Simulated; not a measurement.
# SiC (Moissanite 3C) under biaxial strain, [001] free, part 2 of 3

How do the gap, the valleys and the masses of SiC (Moissanite 3C) change in a film strained to its substrate, grown along [001]? The cell was relaxed beforehand at this level; its volume lies 0.1 % under that of the starting entry.

DFT r2SCAN, scalar-relativistic, plane waves, PAW; PAW set soft_1.

So far, gap on the ground-state mesh (eV): step 2 (tight relaxation) 1.71; step 4 (band edges, strain +0 %) 1.71; step 6 (band edges, strain -0.5 %) 1.66; step 8 (band edges, strain +0.5 %) 1.63.

## (10) Band edges, strain -1 %

The input, input.yaml:

```yaml
crystal:
  lattice:
    - [0.0, 2.1565480079, 2.192301228]
    - [2.1565480079, 0.0, 2.192301228]
    - [2.1565480079, 2.1565480079, 0.0]
  atoms:
    - { symbol: Si, position: [0.0, 0.0, 0.0] }
    - { symbol: C, position: [0.75, 0.75, 0.75] }
kpoints:
  mp_grid: { grid: [8, 8, 8] }
hamiltonian:
  xc: r2scan
  pseudopotentials: { kind: paw, paw: { folder: soft_1 } }
scf:
  occupations: { method: gaussian, width: 0.01 }
  n_extra_bands: 8
output:
  eigenvalues: true
  eigenstates:
    kpoints:
      - [0.0, 0.5, 0.5]
      - [0.0, 0.502745802, 0.502745802]
      - [0.002745802, 0.5, 0.502745802]
      - [0.002791325, 0.502791325, 0.5]
      - [0.001941575, 0.501941575, 0.503883151]
      - [-0.001941575, 0.501941575, 0.5]
      - [0.001973765, 0.50391534, 0.501941575]
      - [-0.001973765, 0.499967811, 0.501941575]
      [... 204 more points cut here ...]
checkpoint:
  read: start.run
  write: ck
  compress: false
  write_wavefunctions: false
  write_every: 100000
```

The run is started by

```bash
> dft run input.yaml --threads 4 --pin off --max-ram 9216MiB --backend cpu --events-out ev --progress --plain --runs-dir out
```

Numbers of over 12 decimals in the logs are rounded to 6 here.

Output:

```text
[...]
Crystal: 2 atoms, lattice volume = 20.391 Å³
Basis set: ecut = 500 eV, 531 PW (Γ), exchange–correlation on 96×96×96 points (64 copies of the dense FFT grid, shifted against one another)
Bands: 12, of which v1, the nominal top of the filled ones, is band 4 counted from 1 (3 counted from 0)
Symmetry: 8 space group operations
[...]
k-points: 59 of 512 (time reversal used)
[...]
Fermi energy:    10.395901 eV
[...]
--- Band table (eV; the first three rows and the last of 59) ---
  k-point 0: bands = [-6.7527, 9.4711, 9.5908, 9.5908, 16.5170, 17.4895, 17.4895, 17.5345, ... 4 higher]
  k-point 1: bands = [-6.4337, 7.9987, 9.2892, 9.3920, 16.7214, 17.8669, 17.8776, 18.1659, ... 4 higher]
  k-point 2: bands = [-5.5026, 5.0501, 8.8353, 8.9899, 16.2124, 18.0481, 18.1953, 19.8364, ... 4 higher]
  k-point 58: bands = [-1.6840, 1.3042, 6.3080, 6.3080, 11.3582, 14.6270, 24.8670, 24.8670, ... 4 higher]
[key lines of the parts left out:]
SCF converged after 2 iterations
Free energy (F): -891.323285 eV
```

Wall time 1.4 s (4 threads of Intel Xeon Platinum 8559C (Emerald Rapids), shared host); peak memory 0.38 GiB.

Principal masses from central differences at 0.008 and 0.03 1/Å; none where several bands meet, where no mass tensor could be fitted or where the gap at the point is too small for a parabola; further search points (duplicates, points on the flank of a listed extremum, points without a mass tensor) are left out. Band extrema:

```csv
band,point,k1,k2,k3,valleys in the zone,degeneracy,E - E_VBM (eV),direct gap there (eV),m1 (m_e),m2 (m_e),m3 (m_e),DOS mass of one valley (m_e),conductivity mass (m_e),non-parabolicity (1/eV)
conduction,X,0,0.5,0.5,2,1,1.61,5.066,0.224,0.23,0.628,0.318,0.288,-
conduction,X,0.5,0.5,0,1,1,1.767,5.05,0.223,0.223,0.663,0.321,0.286,-
valence,Γ,0,0,0,1,2,0,6.926,-,-,-,-,-,-
```

The gap is 1.610 eV, -100 meV against the first member of the series.

## (11) Cell, strain +1 %

The cell differs from the one that the last finished run ended in (a 3.075 → 3.086 Å, b 3.075 → 3.086 Å, c 3.050 → 3.111 Å, α 60.3 → 59.7°, β 60.3 → 59.7°, γ 59.5 → 60.5°).

input.yaml, the sections that differ from step 10:

```yaml
crystal:
  lattice:
    - [0.0, 2.2001146343, 2.1640294836]
    - [2.2001146343, 0.0, 2.1640294836]
    - [2.2001146343, 2.2001146343, 0.0]
  atoms:
    - { symbol: Si, position: [0.0, 0.0, 0.0] }
    - { symbol: C, position: [0.75, 0.75, 0.75] }
scf:
  occupations: { method: gaussian, width: 0.02 }
output:
  forces: true
  stress: true
  eigenvalues: true
# kpoints, hamiltonian: as in step 10
# checkpoint: removed
```

Output:

```text
[...]
Crystal: 2 atoms, lattice volume = 20.950 Å³
Basis set: ecut = 500 eV, 535 PW (Γ), exchange–correlation on 96×96×96 points (64 copies of the dense FFT grid, shifted against one another)
Bands: 8, of which v1, the nominal top of the filled ones, is band 4 counted from 1 (3 counted from 0)
Symmetry: 8 space group operations
[...]
k-points: 59 of 512 (time reversal used)
[...]
Free energy (F): -891.323513 eV
[...]
Internal energy: -891.323513 eV  (E = F + TS)
E sigma→0 (E₀):  -891.323513 eV
Fermi energy:    10.058217 eV
[...]
--- Stress (GPa, compression-positive) ---
       -4.457459       0.000000       0.000000
       -0.000000      -4.457459       0.000000
       -0.000000       0.000000      -0.005354
  P = ⅓ Tr σ = -2.9734 GPa (-29.734 kbar)
--- Band table (eV; the first three rows and the last of 59) ---
[...]
[key lines of the parts left out:]
SCF converged after 7 iterations
```

Elapsed: 0.61 s, on 4 threads; peak memory 0.39 GiB; 1.8 s of CPU time.

With a free strain of -0.66 %, built into this cell, the stress on the free axis is gone.

## (12) Band edges, strain +1 %

input.yaml, the sections that differ from step 11:

```yaml
scf:
  occupations: { method: gaussian, width: 0.01 }
  n_extra_bands: 8
output:
  eigenvalues: true
  eigenstates:
    kpoints:
      - [0.0, 0.5, 0.5]
      - [0.0, 0.502801273, 0.502801273]
      - [0.002801273, 0.5, 0.502801273]
      - [0.002755328, 0.502755328, 0.5]
      - [0.001980799, 0.501980799, 0.503961598]
      - [-0.001980799, 0.501980799, 0.5]
      - [0.001948311, 0.50392911, 0.501980799]
      - [-0.001948311, 0.500032488, 0.501980799]
      [... 151 more points cut here ...]
checkpoint:
  read: start.run
  write: ck
  compress: false
  write_wavefunctions: false
  write_every: 100000
# crystal, kpoints, hamiltonian: as in step 11
```

Output:

```text
[...]
Crystal: 2 atoms, lattice volume = 20.950 Å³
Basis set: ecut = 500 eV, 535 PW (Γ), exchange–correlation on 96×96×96 points (64 copies of the dense FFT grid, shifted against one another)
Bands: 12, of which v1, the nominal top of the filled ones, is band 4 counted from 1 (3 counted from 0)
Symmetry: 8 space group operations
[...]
k-points: 59 of 512 (time reversal used)
[...]
Fermi energy:    10.058223 eV
[...]
--- Band table (eV; the first three rows and the last of 59) ---
  k-point 0: bands = [-6.8762, 9.1739, 9.1739, 9.2872, 15.8408, 16.9312, 16.9805, 16.9805, ... 4 higher]
  k-point 1: bands = [-6.5639, 7.6671, 8.9519, 9.0524, 16.1065, 17.3148, 17.3356, 17.5721, ... 4 higher]
  k-point 2: bands = [-5.6535, 4.7587, 8.5025, 8.6504, 15.6194, 17.5266, 17.6740, 19.2403, ... 4 higher]
  k-point 58: bands = [-1.7615, 1.3342, 5.7751, 5.7751, 10.8293, 13.7852, 24.0969, 24.0969, ... 4 higher]
[key lines of the parts left out:]
SCF converged after 2 iterations
Free energy (F): -891.323513 eV
```

Run time: 1.1 s. Hardware: 4 threads; peak memory 0.38 GiB; 3.8 s of CPU time.

Principal masses from central differences at 0.008 and 0.03 1/Å; none where several bands meet, where no mass tensor could be fitted or where the gap at the point is too small for a parabola. Band extrema:

```csv
band,point,k1,k2,k3,valleys in the zone,degeneracy,E - E_VBM (eV),direct gap there (eV),m1 (m_e),m2 (m_e),m3 (m_e),DOS mass of one valley (m_e),conductivity mass (m_e),non-parabolicity (1/eV)
conduction,X,0,0.5,0.5,2,1,1.697,5.013,0.222,0.228,0.655,0.321,0.288,-
conduction,X,0.5,0.5,0,1,1,1.542,5.054,0.231,0.231,0.627,0.322,0.292,-
valence,Γ,0,0,0,1,1,0,6.554,0.353,0.562,0.562,0.481,0.469,-
```

The gap is 1.542 eV, -168 meV against the first member of the series.

## (13) Cell, strain -1.5 %

The cell differs from the one that the last finished run ended in (a 3.086 → 3.072 Å, b 3.086 → 3.072 Å, c 3.111 → 3.034 Å, α 59.7 → 60.4°, β 59.7 → 60.4°, γ 60.5 → 59.2°).

input.yaml, the sections that differ from step 12:

```yaml
crystal:
  lattice:
    - [0.0, 2.1456563513, 2.1991536843]
    - [2.1456563513, 0.0, 2.1991536843]
    - [2.1456563513, 2.1456563513, 0.0]
  atoms:
    - { symbol: Si, position: [0.0, 0.0, 0.0] }
    - { symbol: C, position: [0.75, 0.75, 0.75] }
scf:
  occupations: { method: gaussian, width: 0.02 }
output:
  forces: true
  stress: true
  eigenvalues: true
# kpoints, hamiltonian: as in step 12
# checkpoint: removed
```

Output:

```text
[...]
Crystal: 2 atoms, lattice volume = 20.249 Å³
Basis set: ecut = 500 eV, 533 PW (Γ), exchange–correlation on 96×96×96 points (64 copies of the dense FFT grid, shifted against one another)
Bands: 8, of which v1, the nominal top of the filled ones, is band 4 counted from 1 (3 counted from 0)
Symmetry: 8 space group operations
[...]
k-points: 59 of 512 (time reversal used)
[...]
Free energy (F): -891.315553 eV
[...]
Internal energy: -891.315553 eV  (E = F + TS)
E sigma→0 (E₀):  -891.315553 eV
Fermi energy:    10.481936 eV
[...]
--- Stress (GPa, compression-positive) ---
        7.281218       0.000000      -0.000000
        0.000000       7.281218       0.000000
        0.000000       0.000000       0.007396
  P = ⅓ Tr σ = 4.8566 GPa (48.566 kbar)
--- Band table (eV; the first three rows and the last of 59) ---
[...]
[key lines of the parts left out:]
SCF converged after 7 iterations
```

Elapsed: 0.62 s, on 4 threads; peak memory 0.39 GiB; 1.9 s of CPU time.

With a free strain of +0.96 %, built into this cell, the stress on the free axis is gone.

## (14) Band edges, strain -1.5 %

input.yaml, the sections that differ from step 13:

```yaml
scf:
  occupations: { method: gaussian, width: 0.01 }
  n_extra_bands: 8
output:
  eigenvalues: true
  eigenstates:
    kpoints:
      - [0.0, 0.5, 0.5]
      - [0.0, 0.502731935, 0.502731935]
      - [0.002731935, 0.5, 0.502731935]
      - [0.002800049, 0.502800049, 0.5]
      - [0.001931769, 0.501931769, 0.503863539]
      - [-0.001931769, 0.501931769, 0.5]
      - [0.001979934, 0.503911703, 0.501931769]
      - [-0.001979934, 0.499951835, 0.501931769]
      [... 204 more points cut here ...]
checkpoint:
  read: start.run
  write: ck
  compress: false
  write_wavefunctions: false
  write_every: 100000
# crystal, kpoints, hamiltonian: as in step 13
```

Output:

```text
[...]
Crystal: 2 atoms, lattice volume = 20.249 Å³
Basis set: ecut = 500 eV, 533 PW (Γ), exchange–correlation on 96×96×96 points (64 copies of the dense FFT grid, shifted against one another)
Bands: 12, of which v1, the nominal top of the filled ones, is band 4 counted from 1 (3 counted from 0)
Symmetry: 8 space group operations
[...]
k-points: 59 of 512 (time reversal used)
[...]
Fermi energy:    10.481945 eV
[...]
--- Band table (eV; the first three rows and the last of 59) ---
  k-point 0: bands = [-6.7196, 9.5200, 9.7021, 9.7021, 16.6917, 17.6265, 17.6265, 17.6921, ... 4 higher]
  k-point 1: bands = [-6.3987, 8.0853, 9.3543, 9.5092, 16.8767, 17.9988, 18.0221, 18.3372, ... 4 higher]
  k-point 2: bands = [-5.4620, 5.1280, 8.8849, 9.1192, 16.3503, 18.1533, 18.3713, 19.9980, ... 4 higher]
  k-point 58: bands = [-1.6617, 1.2996, 6.4485, 6.4485, 11.4985, 14.8443, 25.0685, 25.0685, ... 4 higher]
[key lines of the parts left out:]
SCF converged after 2 iterations
Free energy (F): -891.315553 eV
```

It took 1.3 s on 4 threads; peak memory 0.37 GiB; 4.5 s of CPU time.

Principal masses from central differences at 0.008 and 0.03 1/Å; none where several bands meet, where no mass tensor could be fitted or where the gap at the point is too small for a parabola; further search points (duplicates, points on the flank of a listed extremum, points without a mass tensor) are left out. Band extrema:

```csv
band,point,k1,k2,k3,valleys in the zone,degeneracy,E - E_VBM (eV),direct gap there (eV),m1 (m_e),m2 (m_e),m3 (m_e),DOS mass of one valley (m_e),conductivity mass (m_e),non-parabolicity (1/eV)
conduction,X,0,0.5,0.5,2,1,1.56,5.074,0.223,0.232,0.621,0.318,0.288,-
conduction,X,0.5,0.5,0,1,1,1.796,5.05,0.219,0.219,0.664,0.317,0.282,-
valence,Γ,0,0,0,1,2,0,6.99,-,-,-,-,-,-
```

The gap is 1.560 eV, -151 meV against the first member of the series.

## (15) Cell, strain +1.5 %

The cell differs from the one that the last finished run ended in (a 3.072 → 3.089 Å, b 3.072 → 3.089 Å, c 3.034 → 3.127 Å, α 60.4 → 59.6°, β 60.4 → 59.6°, γ 59.2 → 60.8°).

input.yaml, the sections that differ from step 14:

```yaml
crystal:
  lattice:
    - [0.0, 2.2110062909, 2.156807022]
    - [2.2110062909, 0.0, 2.156807022]
    - [2.2110062909, 2.2110062909, 0.0]
  atoms:
    - { symbol: Si, position: [0.0, 0.0, 0.0] }
    - { symbol: C, position: [0.75, 0.75, 0.75] }
scf:
  occupations: { method: gaussian, width: 0.02 }
output:
  forces: true
  stress: true
  eigenvalues: true
# kpoints, hamiltonian: as in step 14
# checkpoint: removed
```

Output:

```text
[...]
Crystal: 2 atoms, lattice volume = 21.087 Å³
Basis set: ecut = 500 eV, 535 PW (Γ), exchange–correlation on 96×96×96 points (64 copies of the dense FFT grid, shifted against one another)
Bands: 8, of which v1, the nominal top of the filled ones, is band 4 counted from 1 (3 counted from 0)
Symmetry: 8 space group operations
[...]
k-points: 59 of 512 (time reversal used)
[...]
Free energy (F): -891.316362 eV
[...]
Internal energy: -891.316362 eV  (E = F + TS)
E sigma→0 (E₀):  -891.316362 eV
Fermi energy:    9.974296 eV
[...]
--- Stress (GPa, compression-positive) ---
       -6.576093      -0.000000      -0.000000
       -0.000000      -6.576093       0.000000
        0.000000       0.000000      -0.014980
  P = ⅓ Tr σ = -4.3891 GPa (-43.891 kbar)
--- Band table (eV; the first three rows and the last of 59) ---
[...]
[key lines of the parts left out:]
SCF converged after 7 iterations
```

The job ended after 0.58 s (4 threads; peak memory 0.4 GiB; 1.8 s of CPU time).

With a free strain of -0.99 %, built into this cell, the stress on the free axis is gone.

## (16) Band edges, strain +1.5 %

input.yaml, the sections that differ from step 15:

```yaml
scf:
  occupations: { method: gaussian, width: 0.01 }
  n_extra_bands: 8
output:
  eigenvalues: true
  eigenstates:
    kpoints:
      - [0.0, 0.5, 0.5]
      - [0.0, 0.502815141, 0.502815141]
      - [0.002815141, 0.5, 0.502815141]
      - [0.002746132, 0.502746132, 0.5]
      - [0.001990605, 0.501990605, 0.50398121]
      - [-0.001990605, 0.501990605, 0.5]
      - [0.001941809, 0.503932414, 0.501990605]
      - [-0.001941809, 0.500048796, 0.501990605]
      [... 151 more points cut here ...]
checkpoint:
  read: start.run
  write: ck
  compress: false
  write_wavefunctions: false
  write_every: 100000
# crystal, kpoints, hamiltonian: as in step 15
```

Output:

```text
[...]
Crystal: 2 atoms, lattice volume = 21.087 Å³
Basis set: ecut = 500 eV, 535 PW (Γ), exchange–correlation on 96×96×96 points (64 copies of the dense FFT grid, shifted against one another)
Bands: 12, of which v1, the nominal top of the filled ones, is band 4 counted from 1 (3 counted from 0)
Symmetry: 8 space group operations
[...]
k-points: 59 of 512 (time reversal used)
[...]
Fermi energy:    9.974301 eV
[...]
--- Band table (eV; the first three rows and the last of 59) ---
  k-point 0: bands = [-6.9049, 9.0763, 9.0763, 9.2437, 15.6770, 16.7868, 16.8623, 16.8623, ... 4 higher]
  k-point 1: bands = [-6.5942, 7.5879, 8.8485, 8.9981, 15.9551, 17.1650, 17.2083, 17.4499, ... 4 higher]
  k-point 2: bands = [-5.6885, 4.6905, 8.3876, 8.6069, 15.4644, 17.3675, 17.5861, 19.1041, ... 4 higher]
  k-point 58: bands = [-1.7786, 1.3441, 5.6487, 5.6487, 10.7049, 13.5814, 23.9126, 23.9126, ... 4 higher]
[key lines of the parts left out:]
SCF converged after 2 iterations
Free energy (F): -891.316362 eV
```

The job ended after 1.1 s (4 threads; peak memory 0.38 GiB; 3.7 s of CPU time).

Principal masses from central differences at 0.008 and 0.03 1/Å; none where several bands meet, where no mass tensor could be fitted or where the gap at the point is too small for a parabola. Band extrema:

```csv
band,point,k1,k2,k3,valleys in the zone,degeneracy,E - E_VBM (eV),direct gap there (eV),m1 (m_e),m2 (m_e),m3 (m_e),DOS mass of one valley (m_e),conductivity mass (m_e),non-parabolicity (1/eV)
conduction,X,0,0.5,0.5,2,1,1.692,4.994,0.22,0.228,0.66,0.321,0.287,-
conduction,X,0.5,0.5,0,1,1,1.461,5.056,0.233,0.233,0.621,0.323,0.295,-
valence,Γ,0,0,0,1,1,0,6.433,0.351,0.558,0.558,0.478,0.466,-
```

The gap is 1.461 eV, -249 meV against the first member of the series.

## (17) Cell, strain -2 %

The cell differs from the one that the last finished run ended in (a 3.089 → 3.070 Å, b 3.089 → 3.070 Å, c 3.127 → 3.019 Å, α 59.6 → 60.5°, β 59.6 → 60.5°, γ 60.8 → 58.9°).

input.yaml, the sections that differ from step 16:

```yaml
crystal:
  lattice:
    - [0.0, 2.1347646947, 2.2059916939]
    - [2.1347646947, 0.0, 2.2059916939]
    - [2.1347646947, 2.1347646947, 0.0]
  atoms:
    - { symbol: Si, position: [0.0, 0.0, 0.0] }
    - { symbol: C, position: [0.75, 0.75, 0.75] }
scf:
  occupations: { method: gaussian, width: 0.02 }
output:
  forces: true
  stress: true
  eigenvalues: true
# kpoints, hamiltonian: as in step 16
# checkpoint: removed
```

Output:

```text
[...]
Crystal: 2 atoms, lattice volume = 20.106 Å³
Basis set: ecut = 500 eV, 533 PW (Γ), exchange–correlation on 96×96×96 points (64 copies of the dense FFT grid, shifted against one another)
Bands: 8, of which v1, the nominal top of the filled ones, is band 4 counted from 1 (3 counted from 0)
Symmetry: 8 space group operations
[...]
k-points: 59 of 512 (time reversal used)
[...]
Free energy (F): -891.304568 eV
[...]
Internal energy: -891.304568 eV  (E = F + TS)
E sigma→0 (E₀):  -891.304568 eV
Fermi energy:    10.570357 eV
[...]
--- Stress (GPa, compression-positive) ---
        9.877588       0.000000       0.000000
        0.000000       9.877588       0.000000
        0.000000       0.000000       0.000004
  P = ⅓ Tr σ = 6.5851 GPa (65.851 kbar)
--- Band table (eV; the first three rows and the last of 59) ---
[...]
[key lines of the parts left out:]
SCF converged after 7 iterations
```

Run time: 0.6 s. Hardware: 4 threads; peak memory 0.4 GiB.

With a free strain of +1.27 %, built into this cell, the stress on the free axis is gone.

## (18) Band edges, strain -2 %

input.yaml, the sections that differ from step 17:

```yaml
scf:
  occupations: { method: gaussian, width: 0.01 }
  n_extra_bands: 8
output:
  eigenvalues: true
  eigenstates:
    kpoints:
      - [0.0, 0.5, 0.5]
      - [0.0, 0.502718067, 0.502718067]
      - [0.002718067, 0.5, 0.502718067]
      - [0.002808756, 0.502808756, 0.5]
      - [0.001921963, 0.501921963, 0.503843927]
      - [-0.001921963, 0.501921963, 0.5]
      - [0.00198609, 0.503908054, 0.501921963]
      - [-0.00198609, 0.499935873, 0.501921963]
      [... 204 more points cut here ...]
checkpoint:
  read: start.run
  write: ck
  compress: false
  write_wavefunctions: false
  write_every: 100000
# crystal, kpoints, hamiltonian: as in step 17
```

Output:

```text
[...]
Crystal: 2 atoms, lattice volume = 20.106 Å³
Basis set: ecut = 500 eV, 533 PW (Γ), exchange–correlation on 96×96×96 points (64 copies of the dense FFT grid, shifted against one another)
Bands: 12, of which v1, the nominal top of the filled ones, is band 4 counted from 1 (3 counted from 0)
Symmetry: 8 space group operations
[...]
k-points: 59 of 512 (time reversal used)
[...]
Fermi energy:    10.570364 eV
[...]
--- Band table (eV; the first three rows and the last of 59) ---
  k-point 0: bands = [-6.6856, 9.5696, 9.8161, 9.8161, 16.8677, 17.7669, 17.7669, 17.8518, ... 4 higher]
  k-point 1: bands = [-6.3628, 8.1728, 9.4216, 9.6291, 17.0312, 18.1311, 18.1698, 18.5136, ... 4 higher]
  k-point 2: bands = [-5.4205, 5.2077, 8.9353, 9.2514, 16.4815, 18.2648, 18.5503, 20.1634, ... 4 higher]
  k-point 58: bands = [-1.6388, 1.2955, 6.5918, 6.5918, 11.6419, 15.0643, 25.2728, 25.2728, ... 4 higher]
[key lines of the parts left out:]
SCF converged after 2 iterations
Free energy (F): -891.304568 eV
```

It took 1.3 s on 4 threads; peak memory 0.38 GiB.

Principal masses from central differences at 0.008 and 0.03 1/Å; none where several bands meet, where no mass tensor could be fitted or where the gap at the point is too small for a parabola; further search points (duplicates, points on the flank of a listed extremum, points without a mass tensor) are left out. Band extrema:

```csv
band,point,k1,k2,k3,valleys in the zone,degeneracy,E - E_VBM (eV),direct gap there (eV),m1 (m_e),m2 (m_e),m3 (m_e),DOS mass of one valley (m_e),conductivity mass (m_e),non-parabolicity (1/eV)
conduction,X,0,0.5,0.5,2,1,1.509,5.082,0.222,0.234,0.615,0.317,0.288,-
conduction,X,0.5,0.5,0,1,1,1.826,5.05,0.217,0.217,0.672,0.316,0.28,-
valence,Γ,0,0,0,1,2,0,7.052,-,-,-,-,-,-
```

The gap is 1.509 eV, -202 meV against the first member of the series.

[end of part 2 of 3]

[Launcher and loader lines and one remark on files are left out of these logs.]

[Logs are printed without paths, hosts, clocks, repeated set-up lines and the standing remarks that a program may print on its own settings, such as how far it seeks lower states.]

[Hosts, paths, dates, database ids (printed as entryN), source tags and the programs' standing remarks are cut or masked in the printed files.]
